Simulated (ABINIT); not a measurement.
# Ta (Im-3m): electron-phonon coupling, part 4 of 5

Aim: phonons of metallic Ta (Im-3m) and how strongly they couple to the electrons.

ABINIT 10.8.3; DFT LDA, scalar-relativistic, plane waves, PseudoDojo norm-conserving pseudopotentials.

So far. Step 7 (Interpolated phonon bands): All branches are real along the path. Step 8 (Density of states): At 300 K the heat capacity has reached 97 % of the Dulong-Petit value. The relaxed cell has a = 3.243 Å (conventional setting).

### Step 10. Electron-phonon sums

The double-delta sum over the Fermi surface is done by tetrahedra, which need no width.

The input, eph.abi:

```
# electron-phonon driver
optdriver 7
eph_task 1
getwfk_filepath "nscfo_WFK"
getddb_filepath "all_DDB"
getdvdb_filepath "all_DVDB"
ddb_ngqpt 4 4 4
eph_intmeth 2
eph_fsewin 0.15
symdynmat 0
dipdip 0
dipquad 0
quadquad 0
ph_ngqpt 12 12 12
ph_nqshift 1
ph_qshift 0.0 0.0 0.0
ph_intmeth 1
ph_smear 3.0 meV
ph_ndivsm 8
ph_nqpath 6
ph_qpath 
    0.0 0.0 0.0
    0.5 -0.5 0.5
    0.0 0.0 0.5
    0.0 0.0 0.0
    0.25 0.25 0.25
    0.5 -0.5 0.5
prtphdos 0

# basis, mesh and filling
ecut 25.0
ngkpt 24 24 24
nshiftk 1
shiftk 0.0 0.0 0.0
istwfk *1
occopt 7
tsmear 0.01
nband 12
nstep 100
diemac 1000000.0
prtebands 0
prtgsr 0

# cell and atoms
acell 3*1.0 Angstrom
rprim 
    -1.621580444 1.621580444 1.621580444
    1.621580444 -1.621580444 1.621580444
    1.621580444 1.621580444 -1.621580444
ntypat 1
znucl 73
natom 1
typat 1
xred 
    0.0 0.0 0.0
pp_dirpath "./pseudo"
pseudos "Ta.upf"
```

Run with:

```bash
$ mrgdv merge all_DVDB dfpt_gammao_POT1 dfpt_qo_DS1_POT1 dfpt_qo_DS1_POT2 dfpt_qo_DS2_POT1 dfpt_qo_DS2_POT2 dfpt_qo_DS3_POT1 dfpt_qo_DS3_POT3 dfpt_qo_DS4_POT1 dfpt_qo_DS5_POT1 dfpt_qo_DS6_POT1 dfpt_qo_DS6_POT3 dfpt_qo_DS7_POT1
$ OMP_NUM_THREADS=1 mpirun -n 4 abinit eph.abi > eph.log
```

eph.abo, the main output file:

```text
[banners, grids, parts of the stress and lines that vanish by symmetry left out]
- input  file    -> eph.abi
- output file    -> eph.abo
- root for input  files -> ephi
- root for output files -> epho

 Symmetries : space group Im -3 m (#229); Bravais cI (body-center cubic)
================================================================================
 Values of the parameters that define the memory need of the present run
     intxc =       0    ionmov =       0      iscf =       7    lmnmax =       8
     lnmax =       8     mgfft =      24  mpssoang =       4    mqgrid =    3001
     natom =       1  nloc_mem =       1    nspden =       1   nspinor =       1
    nsppol =       1      nsym =      48    n1xccc =    2501    ntypat =       1
    occopt =       7   xclevel =       1
-    mband =          12        mffmem =           1         mkmem =         104
       mpw =         712          nfft =       13824          nkpt =         413
================================================================================
================================================================================

--------------------------------------------------------------------------------
------------- Echo of variables that govern the present computation ------------
--------------------------------------------------------------------------------
-
- outvars: echo of selected default values
-   iomode0 =  0 , fftalg0 =312 , wfoptalg0 =  0
-
- outvars: echo of global parameters not present in the input file
-  max_nthreads =    1
-
 -outvars: echo values of preprocessed input variables --------
            acell      1.8897261259E+00  1.8897261259E+00  1.8897261259E+00 Bohr
              amu      1.80947900E+02
        ddb_ngqpt        4    4    4
           dipdip           0
          dipquad           0
             ecut      2.50000000E+01 Hartree
       eph_fsewin      1.50000000E-01 Hartree
-          fftalg         312
           istwfk        1    0    0    0    0    0    0    0    0    0
                         0    0    1    0    0    0    0    0    0    0
                         0    0    0    0    0    0    0    0    0    0
                         0    0    0    0    0    0    0    0    0    0
                         0    0    0    0    0    0    0    0    0    0
                       outvar_i_n : Printing only first  50 k-points.
              ixc       -1012
              kpt      0.00000000E+00  0.00000000E+00  0.00000000E+00
                       4.16666667E-02  0.00000000E+00  0.00000000E+00
                       8.33333333E-02  0.00000000E+00  0.00000000E+00
                       1.25000000E-01  0.00000000E+00  0.00000000E+00
                       [...]
                       outvar_i_n : Printing only first  50 k-points.
         kptrlatt       24    0    0      0   24    0      0    0   24
          kptrlen      1.27382344E+02
P           mkmem         104
            natom           1
            nband          12
            ngfft          24      24      24
             nkpt         413
            nstep         100
             nsym          48
           ntypat           1
              occ      2.000000  2.000000  2.000000  2.000000  2.000000  2.000000
                       1.000000  0.000000  0.000000  0.000000  0.000000  0.000000
                       2.000000  2.000000  2.000000  2.000000  2.000000  2.000000
                       1.000000  0.000000  0.000000  0.000000  0.000000  0.000000
                       [...]
                       prtocc : prtvol=0, do not print more k-points.
           occopt           7
        optdriver           7
       ph_intmeth        1
        ph_ndivsm           8
         ph_ngqpt       12   12   12
        ph_nqpath           6
         ph_smear      1.10247967E-04 Hartree
        prtebands           0
           prtgsr           0
         prtphdos           0
         quadquad           0
            rprim     -1.6215804440E+00  1.6215804440E+00  1.6215804440E+00
                       1.6215804440E+00 -1.6215804440E+00  1.6215804440E+00
                       1.6215804440E+00  1.6215804440E+00 -1.6215804440E+00
          spgroup         229
        symdynmat        0
           symrel      1  0  0   0  1  0   0  0  1      -1  0  0   0 -1  0   0  0 -1
                      -1 -1 -1   0  0  1   0  1  0       1  1  1   0  0 -1   0 -1  0
                       0  1  0   1  0  0  -1 -1 -1       0 -1  0  -1  0  0   1  1  1
                       0  0  1  -1 -1 -1   1  0  0       0  0 -1   1  1  1  -1  0  0
                       [...]
            typat      1
              wtk        0.00007    0.00087    0.00087    0.00087    0.00087    0.00087
                         0.00087    0.00087    0.00087    0.00087    0.00087    0.00087
                         0.00043    0.00174    0.00347    0.00347    0.00347    0.00347
                         0.00347    0.00347    0.00347    0.00347    0.00347    0.00347
                       [...]
                       outvars : Printing only first  50 k-points.
            znucl       73.00000

================================================================================

 chkinp: Checking input parameters for consistency.

================================================================================
== DATASET  1 ==================================================================
-   mpi_nproc: 4, omp_nthreads: 1 (-1 if OMP is not activated)

--- !DatasetInfo
iteration_state: {dtset: 1, }
dimensions: {natom: 1, nkpt: 413, mband: 12, nsppol: 1, nspinor: 1, nspden: 1, mpw: 712, }
cutoff_energies: {ecut:  25.0, pawecutdg:  -1.0, }
electrons: {nelect:   1.30000000E+01, charge:   0.00000000E+00, occopt:   7.00000000E+00, tsmear:   1.00000000E-02, }
meta: {optdriver: 7, eph_task: 1, }
...

 mkfilename: getwfk from: nscfo_WFK

 mkfilename: getddb from: all_DDB

 mkfilename: getdvdb from: all_DVDB

- Reading GS states from WFK file: nscfo_WFK
- Reading DDB from file: all_DDB
- Reading DVDB from file: all_DVDB

  ==== Info on the Cryst% object ====
 Real(R)+Recip(G) space primitive vectors, cartesian coordinates (Bohr,Bohr^-1):
 R(1)= -3.0643429  3.0643429  3.0643429  G(1)=  0.0000000  0.1631671  0.1631671
 R(2)=  3.0643429 -3.0643429  3.0643429  G(2)=  0.1631671  0.0000000  0.1631671
 R(3)=  3.0643429  3.0643429 -3.0643429  G(3)=  0.1631671  0.1631671  0.0000000
 Unit cell volume ucvol=  1.1509914E+02 bohr^3
 Angles (23,13,12)=  1.09471221E+02  1.09471221E+02  1.09471221E+02 degrees
 Time-reversal symmetry is present
 Reduced atomic positions [iatom, xred, symbol]:
    1)    0.0000000  0.0000000  0.0000000  Ta

 DDB file with 8 blocks has been read.
- Cannot find dielectric tensor and Born effective charges in DDB file: all_DDB
 Values initialized with zeros.
- Cannot find quadrupole tensor in DDB file: all_DDB
 Values initialized with zeros.
       Homogeneous q point set in the B.Z.
 Grid q points  :       64
  1)   0.00000000E+00  0.00000000E+00  0.00000000E+00
  2)   2.50000000E-01  0.00000000E+00  0.00000000E+00
  3)   5.00000000E-01  0.00000000E+00  0.00000000E+00
  4)  -2.50000000E-01  0.00000000E+00  0.00000000E+00
  5)   0.00000000E+00  2.50000000E-01  0.00000000E+00
  6)   2.50000000E-01  2.50000000E-01  0.00000000E+00
  7)   5.00000000E-01  2.50000000E-01  0.00000000E+00
  8)  -2.50000000E-01  2.50000000E-01  0.00000000E+00
  9)   0.00000000E+00  5.00000000E-01  0.00000000E+00
 10)   2.50000000E-01  5.00000000E-01  0.00000000E+00
 11)   5.00000000E-01  5.00000000E-01  0.00000000E+00
 12)  -2.50000000E-01  5.00000000E-01  0.00000000E+00
 13)   0.00000000E+00 -2.50000000E-01  0.00000000E+00
 14)   2.50000000E-01 -2.50000000E-01  0.00000000E+00
[...]
58)   2.50000000E-01  5.00000000E-01 -2.50000000E-01
 59)   5.00000000E-01  5.00000000E-01 -2.50000000E-01
 60)  -2.50000000E-01  5.00000000E-01 -2.50000000E-01
 61)   0.00000000E+00 -2.50000000E-01 -2.50000000E-01
 62)   2.50000000E-01 -2.50000000E-01 -2.50000000E-01
 63)   5.00000000E-01 -2.50000000E-01 -2.50000000E-01
 64)  -2.50000000E-01 -2.50000000E-01 -2.50000000E-01

 The interatomic forces have been obtained

--- Pseudopotential description ------------------------------------------------
- pspini: atom type   1  psp file is ./pseudo/Ta.upf

   2.81487208E+02                                ecore*ucvol(ha*bohr**3)
--------------------------------------------------------------------------------

 Linear tetrahedron method.
 Mesh step:  10.0 (meV) with npts: 9606
 From emin: -58.1 to emax:  37.9 (eV)
 Number of k-points in the IBZ: 413
 Fermi level:   1.41210912E+01 (eV)
 Total electron DOS at Fermi level in states/eV:   1.26727853E+00
 Total number of electrons at eF:   13.0

- Writing electron DOS to file: epho_EDOS

 ==== Fermi surface info ====
 FS integration done with tetrahedron method
 Total number of k-points in the full mesh: 13824
 For spin: 1
    Number of BZ k-points close to the Fermi surface: 13811 [ 99.9 %]
    Maximum number of bands crossing the Fermi level: 6
    min band: 5
    Max band: 10

 q-point =    0.000000E+00    0.000000E+00    0.000000E+00
 Mode number    Frequency (Ha)  Linewidth (Ha)  Lambda(q,n)
    1        0.000000E+00    0.000000E+00    0.000000E+00
    2        0.000000E+00    0.000000E+00    0.000000E+00
    3        0.000000E+00    0.000000E+00    0.000000E+00

 q-point =    2.500000E-01    0.000000E+00    0.000000E+00
 Mode number    Frequency (Ha)  Linewidth (Ha)  Lambda(q,n)
    1        3.101301E-04    3.040241E-06    2.917746E-01
    2        3.389721E-04    2.865532E-06    2.301997E-01
    3        5.351030E-04    1.395231E-05    4.497785E-01

 q-point =    5.000000E-01    0.000000E+00    0.000000E+00
 Mode number    Frequency (Ha)  Linewidth (Ha)  Lambda(q,n)
    1        4.631234E-04    8.160300E-06    3.511883E-01
    2        6.599442E-04    1.188696E-05    2.519323E-01
    3        7.024933E-04    7.153113E-05    1.337944E+00

 q-point =    2.500000E-01    2.500000E-01    0.000000E+00
 Mode number    Frequency (Ha)  Linewidth (Ha)  Lambda(q,n)
    1        4.548426E-04    6.401528E-06    2.856201E-01
    2        4.978221E-04    8.785265E-06    3.272155E-01
    3        7.267670E-04    6.983911E-06    1.220494E-01

 q-point =    2.500000E-01    2.500000E-01    2.500000E-01
 Mode number    Frequency (Ha)  Linewidth (Ha)  Lambda(q,n)
    1        6.127602E-04    1.229317E-05    3.022110E-01
    2        6.127602E-04    1.229325E-05    3.022129E-01
[...]
q-point =   -2.500000E-01    2.500000E-01    2.500000E-01
 Mode number    Frequency (Ha)  Linewidth (Ha)  Lambda(q,n)
[...]
3        6.947531E-04    1.236991E-05    2.365555E-01

 q-point =    5.000000E-01    5.000000E-01    2.500000E-01
 Mode number    Frequency (Ha)  Linewidth (Ha)  Lambda(q,n)
    1        5.482823E-04    1.497312E-05    4.597601E-01
    2        7.080285E-04    1.309954E-05    2.412025E-01
    3        7.243092E-04    4.737869E-06    8.336090E-02

 q-point =    5.000000E-01    5.000000E-01    5.000000E-01
 Mode number    Frequency (Ha)  Linewidth (Ha)  Lambda(q,n)
    1        8.001881E-04    2.031330E-06    2.928355E-02
    2        8.001881E-04    2.031315E-06    2.928333E-02
    3        8.001881E-04    2.621330E-06    3.778895E-02

 lambda=   0.9070

== END DATASET(S) ==============================================================
================================================================================

 -outvars: echo values of variables after computation
            acell      1.8897261259E+00  1.8897261259E+00  1.8897261259E+00 Bohr
           etotal      0.0000000000E+00
            fcart      0.0000000000E+00  0.0000000000E+00  0.0000000000E+00
           strten      0.0000000000E+00  0.0000000000E+00  0.0000000000E+00
================================================================================
```

The job ended after 2.1 min (4 MPI ranks of Intel Xeon Platinum 8375C at 2.90GHz (Ice Lake), shared host; 8.4 min of CPU time).

Read from the output:

* electron-phonon coupling constant: 0.907
* density of states at the Fermi level: 1.267 states/eV/cell
* logarithmic mean frequency weighted by the coupling: 167.9 K

Couplings of single modes at the solved wavevectors; frequencies and widths converted from Hartree. Mode couplings:

| q (fractions) | mode | frequency (cm⁻¹) | lambda | linewidth (GHz) |
| --- | --- | --- | --- | --- |
| 0.25 0 0 | 1 | 68.1 | 0.2918 | 20 |
| 0.25 0 0 | 2 | 74.4 | 0.2302 | 18.85 |
| 0.25 0 0 | 3 | 117.4 | 0.4498 | 91.8 |
| 0.5 0 0 | 1 | 101.6 | 0.3512 | 53.69 |
| 0.5 0 0 | 2 | 144.8 | 0.2519 | 78.21 |
| 0.5 0 0 | 3 | 154.2 | 1.338 | 470.6 |
| 0.25 0.25 0 | 1 | 99.8 | 0.2856 | 42.12 |
| 0.25 0.25 0 | 2 | 109.3 | 0.3272 | 57.8 |
| 0.25 0.25 0 | 3 | 159.5 | 0.122 | 45.95 |
| 0.25 0.25 0.25 | 1 | 134.5 | 0.3022 | 80.89 |
| 0.25 0.25 0.25 | 2 | 134.5 | 0.3022 | 80.89 |
| 0.25 0.25 0.25 | 3 | 134.5 | 0.3106 | 83.13 |
| -0.25 0.25 0.25 | 1 | 104.1 | 0.3622 | 58.03 |
| -0.25 0.25 0.25 | 2 | 104.1 | 0.3618 | 57.97 |
| -0.25 0.25 0.25 | 3 | 152.5 | 0.2366 | 81.39 |
| 0.5 0.5 0.25 | 1 | 120.3 | 0.4598 | 98.52 |
| 0.5 0.5 0.25 | 2 | 155.4 | 0.2412 | 86.19 |
| 0.5 0.5 0.25 | 3 | 159 | 0.0834 | 31.17 |
| 0.5 0.5 0.5 | 1 | 175.6 | 0.0293 | 13.37 |
| 0.5 0.5 0.5 | 2 | 175.6 | 0.0293 | 13.37 |
| 0.5 0.5 0.5 | 3 | 175.6 | 0.0378 | 17.25 |

ω_log is not in the output file: it is worked out here from the mode couplings with the weights of the stars. The run also writes an interpolated α²F; it is smeared by 3 meV, which distorts soft spectra, and is not used here.

λ sums to 0.91 on the q mesh, where the acoustic modes at Γ count as zero; the strongest single coupling, 1.3, is that of mode 3 at q = (0.5 0 0) (the Gaussian sums give totals of 0.84 and 0.90).

[end of part 4 of 5]

[Host names and launcher messages were left out of these logs when they were recorded.]

[Logs are printed without paths, hosts, clocks, repeated set-up lines and the standing remarks that a program may print on its own settings, such as how far it seeks lower states.]

[Hosts, paths, dates, database ids (printed as entryN), source tags and the programs' standing remarks are cut or masked in the printed files.]
